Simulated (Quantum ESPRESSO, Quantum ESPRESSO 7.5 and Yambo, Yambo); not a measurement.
# How the form of the self-energy moves the gap of Te2Mo (2H monolayer)

Aim: compare treatments of exchange, screening and correlation for the gap of Te2Mo (2H monolayer).

Method: PBE and many-body steps on it, plane waves, in Quantum ESPRESSO 7.5 and Yambo 5.3.0.

**Experimental background.**

- Gap 1.352 ± 0.003 eV: free-particle direct gap at K; magneto-absorption of Rydberg excitons; 4 K; monolayer (exfoliated monolayer encapsulated in hBN; kappa assumed 4.4) (“Revealing exciton masses and dielectric properties of monolayer semiconductors with high magnetic fields”, 2019, pmc:6744484).

- Gap 1.175 eV: optical gap, A:1s exciton energy at zero field; optical transmission; 4 K; monolayer (exfoliated monolayer encapsulated in hBN) (“Revealing exciton masses and dielectric properties of monolayer semiconductors with high magnetic fields”, 2019, pmc:6744484).

- Gap 1.9 eV: quasiparticle gap from dI/dV spectrum; scanning tunneling spectroscopy; 9 K; monolayer (MBE-grown monolayer on HOPG, 1H domain) on HOPG (“Electronic Janus lattice and kagome-like bands in coloring-triangular MoTe2 monolayers”, 2023, pmc:10562484).

- Gap 1.1 eV: direct optical gap (A exciton) from PL; photoluminescence; 300 K; monolayer (exfoliated monolayer on 90 nm SiO2/Si) on SiO2/Si (“Direct versus indirect band gap emission and exciton-exciton annihilation in atomically thin molybdenum ditelluride (MoTe2)”, 2016, arxiv:1602.03071).

## Step 1: Set-up

The cell holds 3 atoms: 1 Mo and 2 Te. Cell: a = 3.560 Å, b = 3.560 Å, c = 17.000 Å, α = 90.0°, β = 90.0°, γ = 120.0°. Vacuum lies along c.

The structure was relaxed with PBE. The runs that relaxed it are not among those shown. Spin-orbit coupling is left out unless a step names it.

## Step 2: Empty states on the mesh, 6×6×1 mesh, 279 bands

This step: Quantum ESPRESSO 7.5; DFT, PBE, plane waves, norm-conserving pseudopotentials.

The sums over transitions need many empty states on a uniform mesh; this step solves for them.

Input file pw.in:

```
&control
  calculation = 'nscf'
  prefix = 'x'
  outdir = 'o'
  pseudo_dir = 'pseudo'
/
&system
  ibrav = 0
  nat = 3
  ntyp = 2
  ecutwfc = 88.0
  nbnd = 279
  force_symmorphic = .true.
/
&electrons
  conv_thr = 1e-9
  electron_maxstep = 80
  diago_full_acc = .true.
  diago_thr_init = 5e-6
/
ATOMIC_SPECIES
  Mo 95.95 Mo.upf
  Te 127.6 Te.upf
CELL_PARAMETERS angstrom
  3.5604221049 0.0000000003 0.0000000000
  -1.7802110527 3.0834159909 0.0000000000
  0.0000000000 0.0000000000 17.0000000000
ATOMIC_POSITIONS crystal
  Mo 0.3333333333 0.6666666667 0.5000000000
  Te 0.6666666667 0.3333333333 0.6064934401
  Te 0.6666666667 0.3333333333 0.3935065599
K_POINTS automatic
  6 6 1 0 0 0
```

Started as:

```console
$ OMP_NUM_THREADS=1 mpirun -n 4 pw.x -nk 4 -in pw.in > pw.out
```

The program printed:

```text
Program PWSCF v.7.5 starts

     This program is part of the open-source Quantum ESPRESSO suite
     for quantum simulation of materials; please cite
         "P. Giannozzi et al., J. Phys.:Condens. Matter 21 395502 (2009);
         "P. Giannozzi et al., J. Phys.:Condens. Matter 29 465901 (2017);
         "P. Giannozzi et al., J. Chem. Phys. 152 154105 (2020);
     in publications or presentations arising from this work. More details at

     Atomic positions and unit cell read from directory:
     o/x.save/

     Message from routine setup:
[...]
22.8117  22.8600  23.1516  23.3295  23.8069  24.4391  24.6463  24.9279
     [... 23 further rows ...]
    66.2498  66.5808  66.6600  66.9324  66.9787  67.3110  67.7152  67.8613
    68.2847  68.4269  68.5847  68.8528  69.2028  69.2127  69.3393

          k = 0.0000-0.5774 0.0000 ( 17560 PWs)   bands (ev):

     [... further k-points ...]

     highest occupied, lowest unoccupied level (ev):     2.6091    3.6787

     XML data file, pseudopotentials, collected wavefunctions

=------------------------------------------------------------------------------=
   JOB DONE.
=------------------------------------------------------------------------------=
```

Elapsed: 3.1 min, on 4 MPI ranks of Arm Neoverse V1, shared host; peak memory 1.9 GiB; 12 min of CPU time.

This step gave:

```yaml
gap: 1.070 eV
k_of_the_valence_top: 0.3333, 0.3333, 0
k_of_the_conduction_bottom: 0.3333, 0.3333, 0
least_direct_gap: 1.070 eV
k_points_computed: 7
lowest_point_of_the_top_converged_band_above_the_valence_top: 65.7151 eV
```

On this mesh the gap is 1.070 eV.

The density comes from a self-consistent run that is not shown.

## Step 3: Conversion and set-up

This step: Yambo 5.3.0; conversion and set-up on PBE, plane waves, norm-conserving pseudopotentials.

The states are converted to the many-body program's format and the q mesh is built.

Started as:

```console
$ (cd o/x.save; p2y > p2y.log; mv SAVE ../..); yambo > setup.log
```

The program printed:

```text
 Yambo, version 5.3.0

 [02] CORE Variables Setup
 =========================

  [02.01] Unit cells
  ==================

  Cell kind             :  HCP
  Atoms in the cell     :  Mo  Te
  number of Mo atoms    :  1
  number of Te atoms    :  2

  List of atomic masses
  Mass of Mo    :  95.95000
  Mass of Te    :  127.6000

  List of atomic coordinates    : [cc]
  Mo1       : -0.65136E-09   3.8845       16.063      order 1
  Te1       :   3.36411   1.94227  19.48381  order 2
  Te2       :   3.36411   1.94227  12.64153  order 3

[...]
BZ  Q-points                                      :   36

 K/Q-points units:
 rlu = crystal or reduced units; cc = cartesian coordinates; iku = interal k-units

 Q [1]          [rlu]:  0.000000  0.000000  0.000000
 Q [2]          [rlu]:  0.27625E-18  0.16667       0.0000
 Q [3]          [rlu]:  0.55249E-18  0.33333       0.0000
 Q [4]          [rlu]: -0.82874E-18 -0.50000       0.0000
 Q [5]          [rlu]:  0.166667  0.166667  0.000000
 Q [6]          [rlu]:  0.166667  0.333333  0.000000
 Q [7]          [rlu]:  0.333333  0.333333  0.000000

  [03.01] X indexes
  =================

   [03.01.01] Sigma indexes
   ========================

 [06] Game Over & Game summary
```

## Step 4: G0W0, Godby-Needs plasmon pole

G0W0 replaces the xc potential by the self-energy, built once from these orbitals. Only a window of levels is corrected, while the sums run over the empty bands that the input names.

This step: G0W0 on PBE, plane waves, norm-conserving pseudopotentials.

Input file gw2.in:

```
HF_and_locXC
gw0
dyson
ppa
em1d
rim_cut
rim_w
RandQpts= 3000000
RandGvec= 100 RL
CUTGeo= "slab z"
RandGvecW= 9 RL
EXXRLvcs= 88 Ry
VXCRLvcs= 352 Ry
Chimod= "HARTREE"
% BndsRnXp
 1 | 146 |
%
NGsBlkXp= 8 Ry
% LongDrXp
 1 | 1 | 0 |
%
% GbndRnge
 1 | 146 |
%
DysSolver= "n"
ExtendOut
PPAPntXp= 27.21138 eV
% QPkrange
 7 | 7 | 30 | 33 |
 1 | 1 | 30 | 33 |
%
```

Started as:

```console
$ OMP_NUM_THREADS=1 mpirun -n 4 yambo -F gw2.in -J gw2 -C gw2 > gw2.log
```

The program printed:

```text
 Yambo, version 5.3.0

 [02] CORE Variables Setup
 =========================

  [... cell, symmetries and grids as in the set-up ...]

  [02.05] Energies & Occupations
  ==============================

  [X] === General ===
  [X] Electronic Temperature                        :  0.000000  0.000000 [eV K]
  [X] Bosonic    Temperature                        :  0.000000  0.000000 [eV K]
  [X] Finite Temperature mode                       : no
  [X] El. density                                   :  0.33221E+24 [cm-3]
  [X] Fermi Level                                   :  2.609118 [eV]

  [X] === Gaps and Widths ===
  [X] Conduction Band Min                           :  1.069542 [eV]
  [X] Valence Band Max                              :  0.000000 [eV]
  [X] Filled Bands                                  :  31
  [X] Empty Bands                                   :   32  279
  [X] Direct Gap                                    :  1.069542 [eV]
  [X] Direct Gap localized at k                     :   7
  [X] Indirect Gap                                  :  1.069542 [eV]
  [X] Indirect Gap between kpts                     :   7   7
  [X] Last valence band width                       :  0.685569 [eV]
  [X] 1st conduction band width                     :  1.949223 [eV]

 [03] Transferred momenta grid and indexing
 ==========================================

 IBZ Q-points                                      :   7
 BZ  Q-points                                      :   36

 K/Q-points units:
 rlu = crystal or reduced units; cc = cartesian coordinates; iku = interal k-units

 Q [1]          [rlu]:  0.000000  0.000000  0.000000
 Q [2]          [rlu]:  0.27625E-18  0.16667       0.0000
 Q [3]          [rlu]:  0.55249E-18  0.33333       0.0000
 Q [4]          [rlu]: -0.82874E-18 -0.50000       0.0000
 Q [5]          [rlu]:  0.166667  0.166667  0.000000
 Q [6]          [rlu]:  0.166667  0.333333  0.000000
 Q [7]          [rlu]:  0.333333  0.333333  0.000000

 [04] Coloumb potential Random Integration (RIM)
 ===============================================

 Performing RIM of v_slab

  [04.01] RIM initialization
  ==========================

  * Diagonal components only detected *

  8 x (sBL volume)        :  0.043767 [a.u.]
  sBZ random points       :  3000000
  Points outside the sBZ  :  24001124
  RL volume               :  0.196952 [a.u.]
  Integrated volume       :  0.196943 [a.u.]

  [04.02] RIM integrals
  =====================

  Gamma point sphere radius             :  0.042199 [a.u.]
  Points outside the sphere             :  2398760
  [Int_sBZ(q=0) 1/q^2]*(Vol_sBZ)^(-1/3) =:  7.597352
                                 should be <:  7.795600

  Summary of Coulomb integrals for non-metallic bands |Q|[au] RIM/Bare

  Q [1] 0.100000E-4 0.974569 * Q [2] 0.179721 1.054565
  Q [5] 0.311285 1.038721 * Q [3] 0.359441 1.031570
  Q [6] 0.475496 1.019762 * Q [4] 0.539162 1.015358
  Q [7] 0.622570 1.011774
  Non-periodic chartesian directions : none
  Optical renormalization            :  32.12534 [au]
  Polarizability dimension           : length

 [05] Coloumb potential CutOffslab
 =================================

 Cut directionsZ
 Slab Cutoff:Z
 Symmetry test passed : yes

 [06] Dipoles
 ============

  [06.01] Setup: observables and procedures
  =========================================

  [WARNING] [x,Vnl] slows the Dipoles computation. To neglect it rename the ns.kb_pp file

 [07] Dynamic Dielectric Matrix (PPA)
 ====================================

 [WR./gw2//ndb.pp]---------------------------------------------------------------
  Brillouin Zone Q/K grids (IBZ/BZ)                :    7   36    7   36
  RL vectors                                       :  21041 [WF]
  Coulomb cutoff potential                         : slab z
  Electronic Temperature                           :  0.000000 [K]
  Bosonic    Temperature                           :  0.000000 [K]
  PPA    diel. fun.  energies                      : Perdew, Burke & Ernzerhof(X)+Perdew, Burke & Ernzerhof(C)
[...]
Local XC kind (lXC) : Perdew, Burke & Ernzerhof(X)+Perdew, Burke & Ernzerhof(C)
  Non-Local XC kind (nlXC) : Hartree-Fock

  Corrections @ K [1] :  [eV]
 <30|nlXC|30> = -17.49130 -0.38812E-17 <30|lXC|30> = -16.55110  0.94408E-16
 <31|nlXC|31> = -15.90877 -0.12760E-17 <31|lXC|31> = -15.08019 -0.18882E-15
 <32|nlXC|32> = -10.92092 -0.26476E-17 <32|lXC|32> = -14.99641 -0.37763E-15
 <33|nlXC|33> = -10.92091 -0.85328E-18 <33|lXC|33> = -14.99641  0.47204E-16

  Corrections @ K [7] :  [eV]
 <30|nlXC|30> = -16.77326  0.13676E-16 <30|lXC|30> = -14.57351  0.94408E-16
 <31|nlXC|31> = -16.11370 -0.18860E-16 <31|lXC|31> = -15.90213 -0.14751E-17
 <32|nlXC|32> = -12.90984  0.10701E-17 <32|lXC|32> = -16.95358  0.000000
 <33|nlXC|33> = -10.88177  0.10160E-17 <33|lXC|33> = -15.05143 -0.23602E-16

  [08.01] Hartree-Fock occupations report
  =======================================

  [Hartree-Fock] === General ===
  [Hartree-Fock] Electronic Temperature             :  0.000000  0.000000 [eV K]
  [Hartree-Fock] Bosonic    Temperature             :  0.000000  0.000000 [eV K]
  [Hartree-Fock] Finite Temperature mode            : no
  [Hartree-Fock] El. density                        :  0.33221E+24 [cm-3]
  [Hartree-Fock] Fermi Level                        :  2.609118 [eV]

  [Hartree-Fock] === Gaps and Widths ===
  [Hartree-Fock] Conduction Band Min                :  1.302240 [eV]
  [Hartree-Fock] Valence Band Max                   : -0.211562 [eV]
  [Hartree-Fock] Filled Bands                       :  31
  [Hartree-Fock] Empty Bands                        :   32  279
  [Hartree-Fock] Direct Gap                         :  1.708775 [eV]
  [Hartree-Fock] Direct Gap localized at k          :   4
  [Hartree-Fock] Indirect Gap                       :  1.513802 [eV]
  [Hartree-Fock] Indirect Gap between kpts          :   7   5
  [Hartree-Fock] Last valence band width            :  1.064640 [eV]
  [Hartree-Fock] 1st conduction band width          :  5.792015 [eV]

 [09] Dyson equation: Newton solver
 ==================================

  [09.01] RIM-W interpolation
  ===========================

  [WARNING] RIM-W works only for 2D semiconductors with slab cutoff
  Found compatible q grid: 2D
  q_min[ 1 ]:  0.16667      0.15094E-11   0.0000     [rlu]
   0.166667  0.083333  0.000000 [iku]
  q_min[ 2 ]:  0.27625E-18  0.16667       0.0000     [rlu]
  -0.16216E-10  0.16667       0.0000     [iku]
  G-vectors :   9
  G-vectors loaded:   63
  Number of interpolated frequencies:  2

  Evaluating coefficients q = 0
  Evaluating coefficients q = 0

  [09.02] RIM-W integrals
  =======================

  8 x (sBL volume)        :  0.043767 [a.u.]
  sBZ random points       :  3000000
  Points outside the sBZ  :  24001124
  RL volume               :  0.196952 [a.u.]
  Integrated volume       :  0.196943 [a.u.]

  [09.03] RIM integrals
  =====================

  Comparison between head Wc = W - v averages: < Wc > [au] RIM-W/RIM

   < -Wc [Q = 1] > 0.426808E-1 0.835422E-4 * < -Wc [Q = 2] > 0.005467 0.005285
   < -Wc [Q = 3] > 0.977410E-3 0.958961E-3 * < -Wc [Q = 4] > 0.333872E-3 0.330518E-3
   < -Wc [Q = 5] > 0.001418 0.001384 * < -Wc [Q = 6] > 0.470069E-3 0.464916E-3
   < -Wc [Q = 7] > 0.226237E-3 0.224718E-3

  Comparison between head Wc = W - v averages: < Wc > [au] RIM-W/RIM

   < -Wc [G = 1,G`=0] > 0.426808E-1 0.835422E-4 * < -Wc [G = 2,G`=0] >-0.002483 0.000000
   < -Wc [G = 3,G`=0] >-0.002483 0.000000 * < -Wc [G = 4,G`=0] >-0.370968E-4  0.00000
   < -Wc [G = 5,G`=0] >-0.370968E-4  0.00000 * < -Wc [G = 6,G`=0] > 0.180513E-3  0.00000
   < -Wc [G = 7,G`=0] > 0.180513E-3  0.00000 * < -Wc [G = 8,G`=0] >-0.188624E-4  0.00000
   < -Wc [G = 9,G`=0] >-0.188624E-4  0.00000

 [10] G0W0 (W PPA)
 =================

 [  GW  ] Bands range     :    1  146
 [GW/PPA] G damping       :  0.100000 [eV]

 QP @ state[ 1 ] K range:  1  1
 QP @ state[ 1 ] b range:   30   33
 QP @ state[ 2 ] K range:   7   7
 QP @ state[ 2 ] b range:   30   33

  Sc/G bands                                       :    1  146
  Sc/G damping                                     :  0.100000 ev
  Sc bands terminator                              : no
  Sx RL components                                 :  17489

  QP @ state[ 1 ] K range                          :  1  1
  QP @ state[ 1 ] b range                          :   30   33
  QP @ state[ 2 ] K range                          :   7   7
  QP @ state[ 2 ] b range                          :   30   33
  GF energies kind                                 : Perdew, Burke & Ernzerhof(X)+Perdew, Burke & Ernzerhof(C)
  GF WF`s kind                                     : Perdew, Burke & Ernzerhof(X)+Perdew, Burke & Ernzerhof(C)
  Xs energies kind                                 : Perdew, Burke & Ernzerhof(X)+Perdew, Burke & Ernzerhof(C)
  Xs WF`s kind                                     : Perdew, Burke & Ernzerhof(X)+Perdew, Burke & Ernzerhof(C)

 [14] Game Over & Game summary
```

Numbers from this step:

- G0W0 gap on the points computed: 1.730 eV
- starting gap on the mesh: 1.070 eV
- k of the valence top: 0.3333, 0.3333, 0
- k of the conduction bottom: 0.3333, 0.3333, 0
- least direct G0W0 gap on the computed points: 1.730 eV
- Z at the valence top: 0.7216
- Z at the conduction bottom: 0.7151

The gap on the mesh goes from 1.07 eV to 1.73 eV, a correction of +0.66 eV.

(Continued in part 2 of 2.)

[Paths, hosts, dates, memory and timing lines, banners, echoed tables and standing remarks are left out of the program output.]

[Logs are printed without paths, hosts, clocks, repeated set-up lines and the standing remarks that a program may print on its own settings, such as how far it seeks lower states.]

[Runs of the session that timed out or met a known fault of the program may be left out.]

[Hosts, paths, dates, database ids (printed as entryN), source tags and the programs' standing remarks are cut or masked in the printed files.]
